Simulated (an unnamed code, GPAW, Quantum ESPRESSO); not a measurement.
# Bands by layer and vacuum level of the (111) face of fcc Al (9-atom slab), part 2 of 8

Aim: the bands that angle-resolved photoemission would see on the (111) face of fcc Al (9-atom slab), and the vacuum level.

From the literature, measured:
- Work function, clean Al(111): 4.24 eV (quoted literature experimental value). Quoted in “Microstructure, Corrosion and Mechanical Properties of TiC Particles/Al-5Mg Composite Fillers for Tungsten Arc Welding of 5083 Aluminum Alloy”, 2019, pmc:6766326.

unnamed code, Quantum ESPRESSO 7.5 and GPAW 26.7.0; DFT, PBE, plane-wave PAW, default files, scalar-relativistic (the session's first sound run).

So far, work function, upper face (eV): step 3 (relaxation) 4.04.

## (4) Layer-resolved bands, DOS and potential (continued)

A(k,E), top over k along the path and E. Zero: Fermi level.

Ten even steps from '0' (0.01 eV⁻¹) to '9' (1.40 eV⁻¹), each cell a mean:
```
454475112100000021332322223345
545673100221111210233233445354
545761110012221001233233222435
235641011000000012133332124532
456621101100000120034433443564
656520110122222100124322222566
567311010001110001113333334365
786211002100000011013333432367
994211100210001210112432233359
962111110012221001111433333459
942111111000000011111343334569
532111111100000111101254445676
232111110122122101111254556762
132111112101110011011236667620
022211111210001210111136776200
013221110012222101111235542000
002211112000000011112232110000
001321111210001211111231000000
000322111012221112122320000000
000232112100000121112300000000
000132111121112211123200000000
000023211101211111122000000000
```
Columns: k along the path (Å⁻¹) from 0 to 3.46; rows upwards: E (eV) from -7.7 to 1.50.

A(k,E), middle over k along the path and E. Zero: Fermi level.

Ten even steps from '_' (0.02 eV⁻¹) to '@' (2.37 eV⁻¹), each cell a mean:
```
----::--++==..__..______________....::--..::........::::====
==--==++++==..____....______....____..--::..::::::--++::----
======++++::....______......________::----::::......::==::==
..::--==++..__....________________..__::::::::......--**::..
..::--++--..____....__________....____::----::::----::==--..
::--++##::__..______............____..::--::::::::..::++++::
++++%%==....__..__________________..__..::::::::::----::++++
##%%##::....____..______________..____..--::::::::::..::****
##%%==....__..____....______....____....::--::....::::::++##
%%##::..__..__..______........______......==::::::::::--++%%
@@==......____....________________..__....--==::::----==++%%
%%::......__..__....__________....__..__..::==========++**@@
----........__..____............__..__......++====++++++##--
..--::........__..______..______....__......--++++++**##==..
__--::........____....________....__..__....--******##==..__
__..::......__..____..........____..__......::**##**--..____
____--::......__..______________..__........::----..________
____::::........__....________..____......::--..____________
____..::::........__..........____........::::______________
______--::..........____________........::--..______________
______..--::....__......__......__......::::________________
________::::......____......____......::::..________________
```
Columns: k along the path (Å⁻¹) from 0 to 3.46; rows upwards: E (eV) from -7.7 to 1.50.

Peaks of A(k,E) at the labelled points: for each region the eleven nearest the zero at most, each over 6 % of that point's highest, and the highest may be left out; weight and spread sum the levels within three half widths or 0.3 eV, so near peaks share levels. Peaks of the spectral function, the first 40 of 69 rows:

```csv
point,weight on,E (eV),A (1/eV),weight near the peak,rms spread of levels (eV)
K,total,-3.1,8.914,9,0.248
K,total,-2.7,6.758,12,0.422
K,total,-2.14,6.26,7,0.344
K,total,-1.54,5.6,6,0.319
K,total,-0.62,3.887,2,0
K,total,0.62,4.485,3,0.091
K,total,1.54,4.64,3,0.068
K,top,-3.04,1.567,1.703,0.24
K,top,-2.66,1.663,2.465,0.394
K,top,-2.16,1.536,1.856,0.344
K,top,-1.6,1.098,1.181,0.315
K,top,-0.62,1.232,0.684,0
K,top,0.6,1.099,0.705,0.082
K,top,1.56,1.035,0.676,0.07
K,middle,-3.2,3.395,2.914,0.222
K,middle,-2.68,2.304,4.361,0.445
K,middle,-2.14,2.23,2.328,0.312
K,middle,-1.52,1.93,2.171,0.338
K,middle,-0.64,0.769,0.742,0.3
K,middle,0.64,1.533,1.075,0.095
K,middle,1.54,1.573,0.989,0.062
Γ,total,-7.42,1.662,1,0
Γ,total,-6.32,1.698,1,0
Γ,total,-5.08,1.704,1,0
Γ,total,-3.92,1.697,1,0
Γ,total,-2.44,1.677,1,0
Γ,total,-0.94,1.675,1,0
Γ,total,0.56,1.679,1,0
Γ,top,-7.42,0.422,0.254,0
Γ,top,-6.32,0.416,0.245,0
Γ,top,-5.08,0.425,0.249,0
Γ,top,-3.92,0.43,0.253,0
Γ,top,-2.44,0.426,0.254,0
Γ,top,-0.94,0.445,0.266,0
Γ,top,0.56,0.455,0.271,0
Γ,middle,-7.42,0.563,0.341,0
Γ,middle,-6.32,0.498,0.292,0
Γ,middle,-5.08,0.508,0.298,0
Γ,middle,-3.92,0.499,0.294,0
Γ,middle,-2.44,0.488,0.291,0
```

The DOS has structure finer than the step of the table below, so its rows give means over 0.5 eV, whole bins alone (the curve runs from -12.8 to 1.27 eV). Peaks (eV: height): total -4.33: 3.23, -3.83: 3.66, -3.02: 3.96, -2.02: 3.74, -1.32: 3.72, -0.33: 4.52, 0.47: 4.48; Al 3p -4.33: 2.19, -3.83: 2.54, -3.02: 2.92, -2.02: 2.86, -1.32: 2.59, -0.42: 3.01, 0.47: 2.92; Al 3s -7.22: 0.829, -6.33: 0.908, -4.83: 1.03, -3.83: 1.08, -2.92: 0.996, -0.33: 1.37, 0.47: 1.29.

DOS against E, zero at the Fermi level; means over each step; values in states/eV/cell:

```csv
E (eV),total,Al 3p,Al 3s
-12.0,0,0,0
-11.5,8.2e-4,8.5e-5,7.4e-4
-11.0,0.214,0.0473,0.167
-10.5,0.675,0.265,0.410
-10.0,0.979,0.502,0.476
-9.5,1.24,0.719,0.521
-9.0,1.50,0.925,0.572
-8.5,1.57,1.00,0.560
-8.0,1.83,1.19,0.632
-7.5,1.96,1.29,0.658
-7.0,2.19,1.45,0.729
-6.5,2.30,1.54,0.748
-6.0,2.31,1.52,0.774
-5.5,2.71,1.83,0.869
-5.0,2.65,1.74,0.893
-4.5,2.87,1.91,0.930
-4.0,3.06,2.09,0.936
-3.5,3.01,2.10,0.878
-3.0,3.62,2.66,0.921
-2.5,3.13,2.28,0.796
-2.0,3.52,2.61,0.845
-1.5,3.37,2.36,0.927
-1.0,3.19,2.03,1.04
-0.5,4.16,2.77,1.22
0.0,3.46,2.31,0.982
0.5,4.02,2.57,1.20
1.0,4.08,2.59,1.20
```

This run's widths, added to any smearing of the DOS itself: Gaussian 0.45 eV, Lorentzian 0.1 eV plus 0.08 an eV of depth. Table of intensity by binding energy, zero at the Fermi level; values in % of the maximum within 13 eV:

```csv
binding energy (eV),21.2 eV,150 eV,400 eV,1486.7 eV,5414.7 eV
-1.0,2.85,2.83,2.85,2.85,2.85
-0.5,6.23,6.23,6.23,6.20,6.17
0.0,52.8,53.0,52.8,52.5,52.3
0.5,99.7,99.6,99.7,99.7,99.7
1.0,87.6,86.6,87.4,88.6,89.2
1.5,83.9,85.2,84.2,81.8,80.5
2.0,81.2,84.5,81.9,77.1,74.7
2.5,78.4,81.2,79.0,74.9,72.7
3.0,81.8,83.9,82.4,78.7,76.7
3.5,78.7,79.1,78.8,77.5,76.7
4.0,77.8,76.8,77.7,78.1,78.2
4.5,74.4,72.4,74.2,76.0,76.6
5.0,70.8,68.3,70.5,72.7,73.6
5.5,67.1,64.6,66.8,68.8,69.5
6.0,63.0,60.5,62.7,64.8,65.6
6.5,59.2,56.7,59.0,61.1,61.9
7.0,55.2,52.6,55.0,57.2,58.0
7.5,51.2,48.4,50.9,53.4,54.3
8.0,47.0,44.0,46.7,49.4,50.6
8.5,42.6,39.3,42.3,45.5,46.8
9.0,38.1,34.4,37.7,41.5,43.1
9.5,33.1,29.0,32.7,37.0,39.0
10.0,27.4,23.2,27.0,31.7,33.9
10.5,20.4,16.6,20.0,24.5,26.6
11.0,12.4,9.89,12.1,15.1,16.5
11.5,-,5.27,6.33,7.73,8.39
12.0,-,3.20,3.73,4.42,4.74
12.5,-,2.23,2.55,2.96,3.15
```

Maxima picked by a test of local sharpness, so broad peaks and shoulders can be missing; peaks within 0.45 eV of a curve's cut are left out. Valence peaks, by row:

```csv
photon energy (eV),binding energy (eV),height (% of the maximum within 13 eV),main shell,its share (%)
21.2,3.75,79.31,Al 3s,60.62
21.2,2.95,81.95,Al 3s,56.07
21.2,0.45,100,Al 3s,60.79
150,2.95,84.19,Al 3p,62.61
150,0.45,100,Al 3p,58.27
400,3.75,79.33,Al 3s,57.41
400,2.95,82.52,Al 3s,52.79
400,0.45,100,Al 3s,57.62
1487,3.8,78.95,Al 3s,82.29
1487,3,78.75,Al 3s,79.51
1487,0.5,100,Al 3s,82.55
5415,3.85,78.68,Al 3s,94.59
5415,3.05,76.81,Al 3s,93.61
5415,0.5,100,Al 3s,94.66
```

The planar mean, electrostatic potential oscillates, so the rows of the table below give means over windows of 2.31 Å about each position, cut where the curve ends. Its maxima inside the range that stand out by 2 % of the span (Å: eV): 9.3: -0.425, 11.6: -0.666, 13.9: -0.576, 16.2: -0.448, 18.5: -0.448, 20.8: -0.576, 23.1: -0.666, 25.4: -0.425. Its minima: 8.1: -7.24, 10.4: -7.37, 12.7: -7.35, 15.0: -7.34, 17.4: -7.33, 19.7: -7.34, 22.0: -7.35, 24.3: -7.37, 26.6: -7.24.

From the Fermi level. The planar mean, electrostatic potential by z; means over each step:

```csv
z (Å),"planar mean, electrostatic potential (eV)"
1.16,4.08
3.46,4.08
5.77,3.54
8.08,-4.43
10.39,-4.64
12.70,-4.66
15.01,-4.63
17.32,-4.61
19.63,-4.63
21.94,-4.65
24.25,-4.64
26.56,-4.46
28.87,3.46
31.18,4.08
33.49,4.08
```

Shapes are the site's partial DOS without matrix elements, which overweights lines from ligand s bands. Intensity against emission energy less the core level's binding energy, zero at the Fermi level; read off at these points; values in % of the unpolarised maximum:

```csv
emission energy less the core level's binding energy (eV),Al K-beta,"Al K-beta, E along x","Al K-beta, E along y","Al K-beta, E along z","Al L2,3"
-12.0,3.89,3.96,3.96,3.76,3.69
-11.0,8.80,8.92,8.92,8.58,14.5
-10.0,20.8,21.1,21.1,20.1,30.8
-9.0,34.2,34.8,34.8,33.1,38.6
-8.0,46.0,46.9,46.9,44.1,44.7
-7.0,55.9,57.3,57.3,53.0,51.3
-6.0,64.3,66.5,66.5,60.0,57.4
-5.0,72.5,76.5,76.5,64.6,65.0
-4.0,83.8,87.6,87.6,76.2,68.5
-3.0,97.8,99.8,99.8,93.7,68.3
-2.0,99.9,98.8,98.8,102,64.2
-1.0,89.8,84.4,84.4,100,77.2
-0.6,96.7,91.3,91.3,107,88.1
-0.5,97.4,92.7,92.7,106,91.1
0.0,57.2,53.9,53.9,59.0,42.6
1.0,7.76,7.52,7.52,8.00,1.32
```

Window up to 1.3 eV. Shell moments, by row:

```csv
element,shell,occupied states an atom,centre of occupied part (eV),rms width of occupied part (eV),centre up to the window's top (eV),rms width up to the window's top (eV)
Al,3s,0.9472,-4.696,3.025,-3.865,3.4
Al,3p,2.006,-4.139,2.739,-3.364,3.08
```

Recipe: projected DOS times atomic cross section and asymmetry factor (unpolarised light, 90° from the beam), occupied states only, Fermi edge at 77 K, a Lorentzian width of 0.1 eV growing by 0.08 eV per eV of binding energy, and a resolution of 0.45 eV. Each atom is damped by exp[−depth/(λ cos θ)], θ = 30° from the normal, λ from the universal curve. Curves are cut 10 eV under the photon energy, above any shell that the free atom's threshold puts out of reach, or at the lower edge of the window: 11.2 eV at 21.2 eV, 12.8 eV at 150 eV, 12.8 eV at 400 eV, 12.8 eV at 1486.7 eV and 12.8 eV at 5414.7 eV. Matrix elements of the solid and inelastic losses aren't modelled, nor non-dipole terms, which matter above 3 keV.

How the area divides among the shells (%):

```csv
shell,21.2 eV,150 eV,400 eV,1486.7 eV,5414.7 eV
Al 3s,62.7,44.2,59.5,83.4,95.0
Al 3p,37.3,55.8,40.5,16.6,5.0
```

Regions along c: top from 23.2 to 30.6 Å, middle from 13.9 to 20.8 Å.

States with weight above 0.08 nearest the zero at K of the zone, within the window kept, -8.0 to 1.6 eV (levels that the program groups as degenerate share a row):

```csv
E (eV),"weight, total","weight, top","weight, middle"
-2.21,1.00,0.32,0.30
-2.10,2.00,0.44,0.80
-1.69,1.00,0.26,0.17
-1.51,2.00,0.31,0.78
-1.23,1.00,0.17,0.42
-0.62,2.00,0.68,0.32
0.58,2.00,0.54,0.60
0.77,1.00,0.17,0.47
1.52,1.00,0.21,0.38
1.52,1.00,0.21,0.38
```

States with weight above 0.08 nearest the zero at Γ of the zone, within the window kept, -8.0 to 1.6 eV (levels that the program groups as degenerate share a row):

```csv
E (eV),"weight, total","weight, top","weight, middle"
-7.43,1.00,0.25,0.34
-6.31,1.00,0.24,0.29
-5.07,1.00,0.25,0.30
-3.92,1.00,0.25,0.29
-2.44,1.00,0.25,0.29
-0.94,1.00,0.27,0.30
0.56,1.00,0.27,0.26
```

States with weight above 0.08 nearest the zero at M of the zone, within the window kept, -8.0 to 1.6 eV (levels that the program groups as degenerate share a row):

```csv
E (eV),"weight, total","weight, top","weight, middle"
-3.45,1.00,0.25,0.21
-3.36,1.00,0.16,0.36
-2.85,1.00,0.23,0.32
-2.38,1.00,0.27,0.28
-1.65,1.00,0.29,0.28
-1.35,1.00,0.22,0.39
-0.51,1.00,0.20,0.38
-0.43,1.00,0.26,0.26
0.74,1.00,0.24,0.28
0.75,1.00,0.28,0.28
```

The largest force component on a free atom is 0.035 eV/Å, a little over the usual target of 0.03 eV/Å. The work function differs by 0.04 eV from that of the relaxation's coarser mesh, a measure of the mesh error. At the Fermi level the DOS is 3.37 states/eV a cell, and on the broadened curves Al 3p holds 69 % of the total there.

Run time: 8.8 s on 4 threads of Arm Neoverse V1, shared host (unnamed code, SCF, states at listed k-points, fields at the nuclei and DOS, PBE, Al, 9 atoms, k-mesh 18×18×1, cutoff 420 eV).

(Continued in part 3 of 8.)

[Logs are printed without paths, hosts, clocks, repeated set-up lines and the standing remarks that a program may print on its own settings, such as how far it seeks lower states.]

[Hosts, paths, dates, database ids (printed as entryN), source tags and the programs' standing remarks are cut or masked in the printed files.]

[Maps of the electrostatic potential energy from the unnamed code leave out the sawtooth potential of an applied field or a dipole correction, so their vacuum need not be flat; work functions include it.]
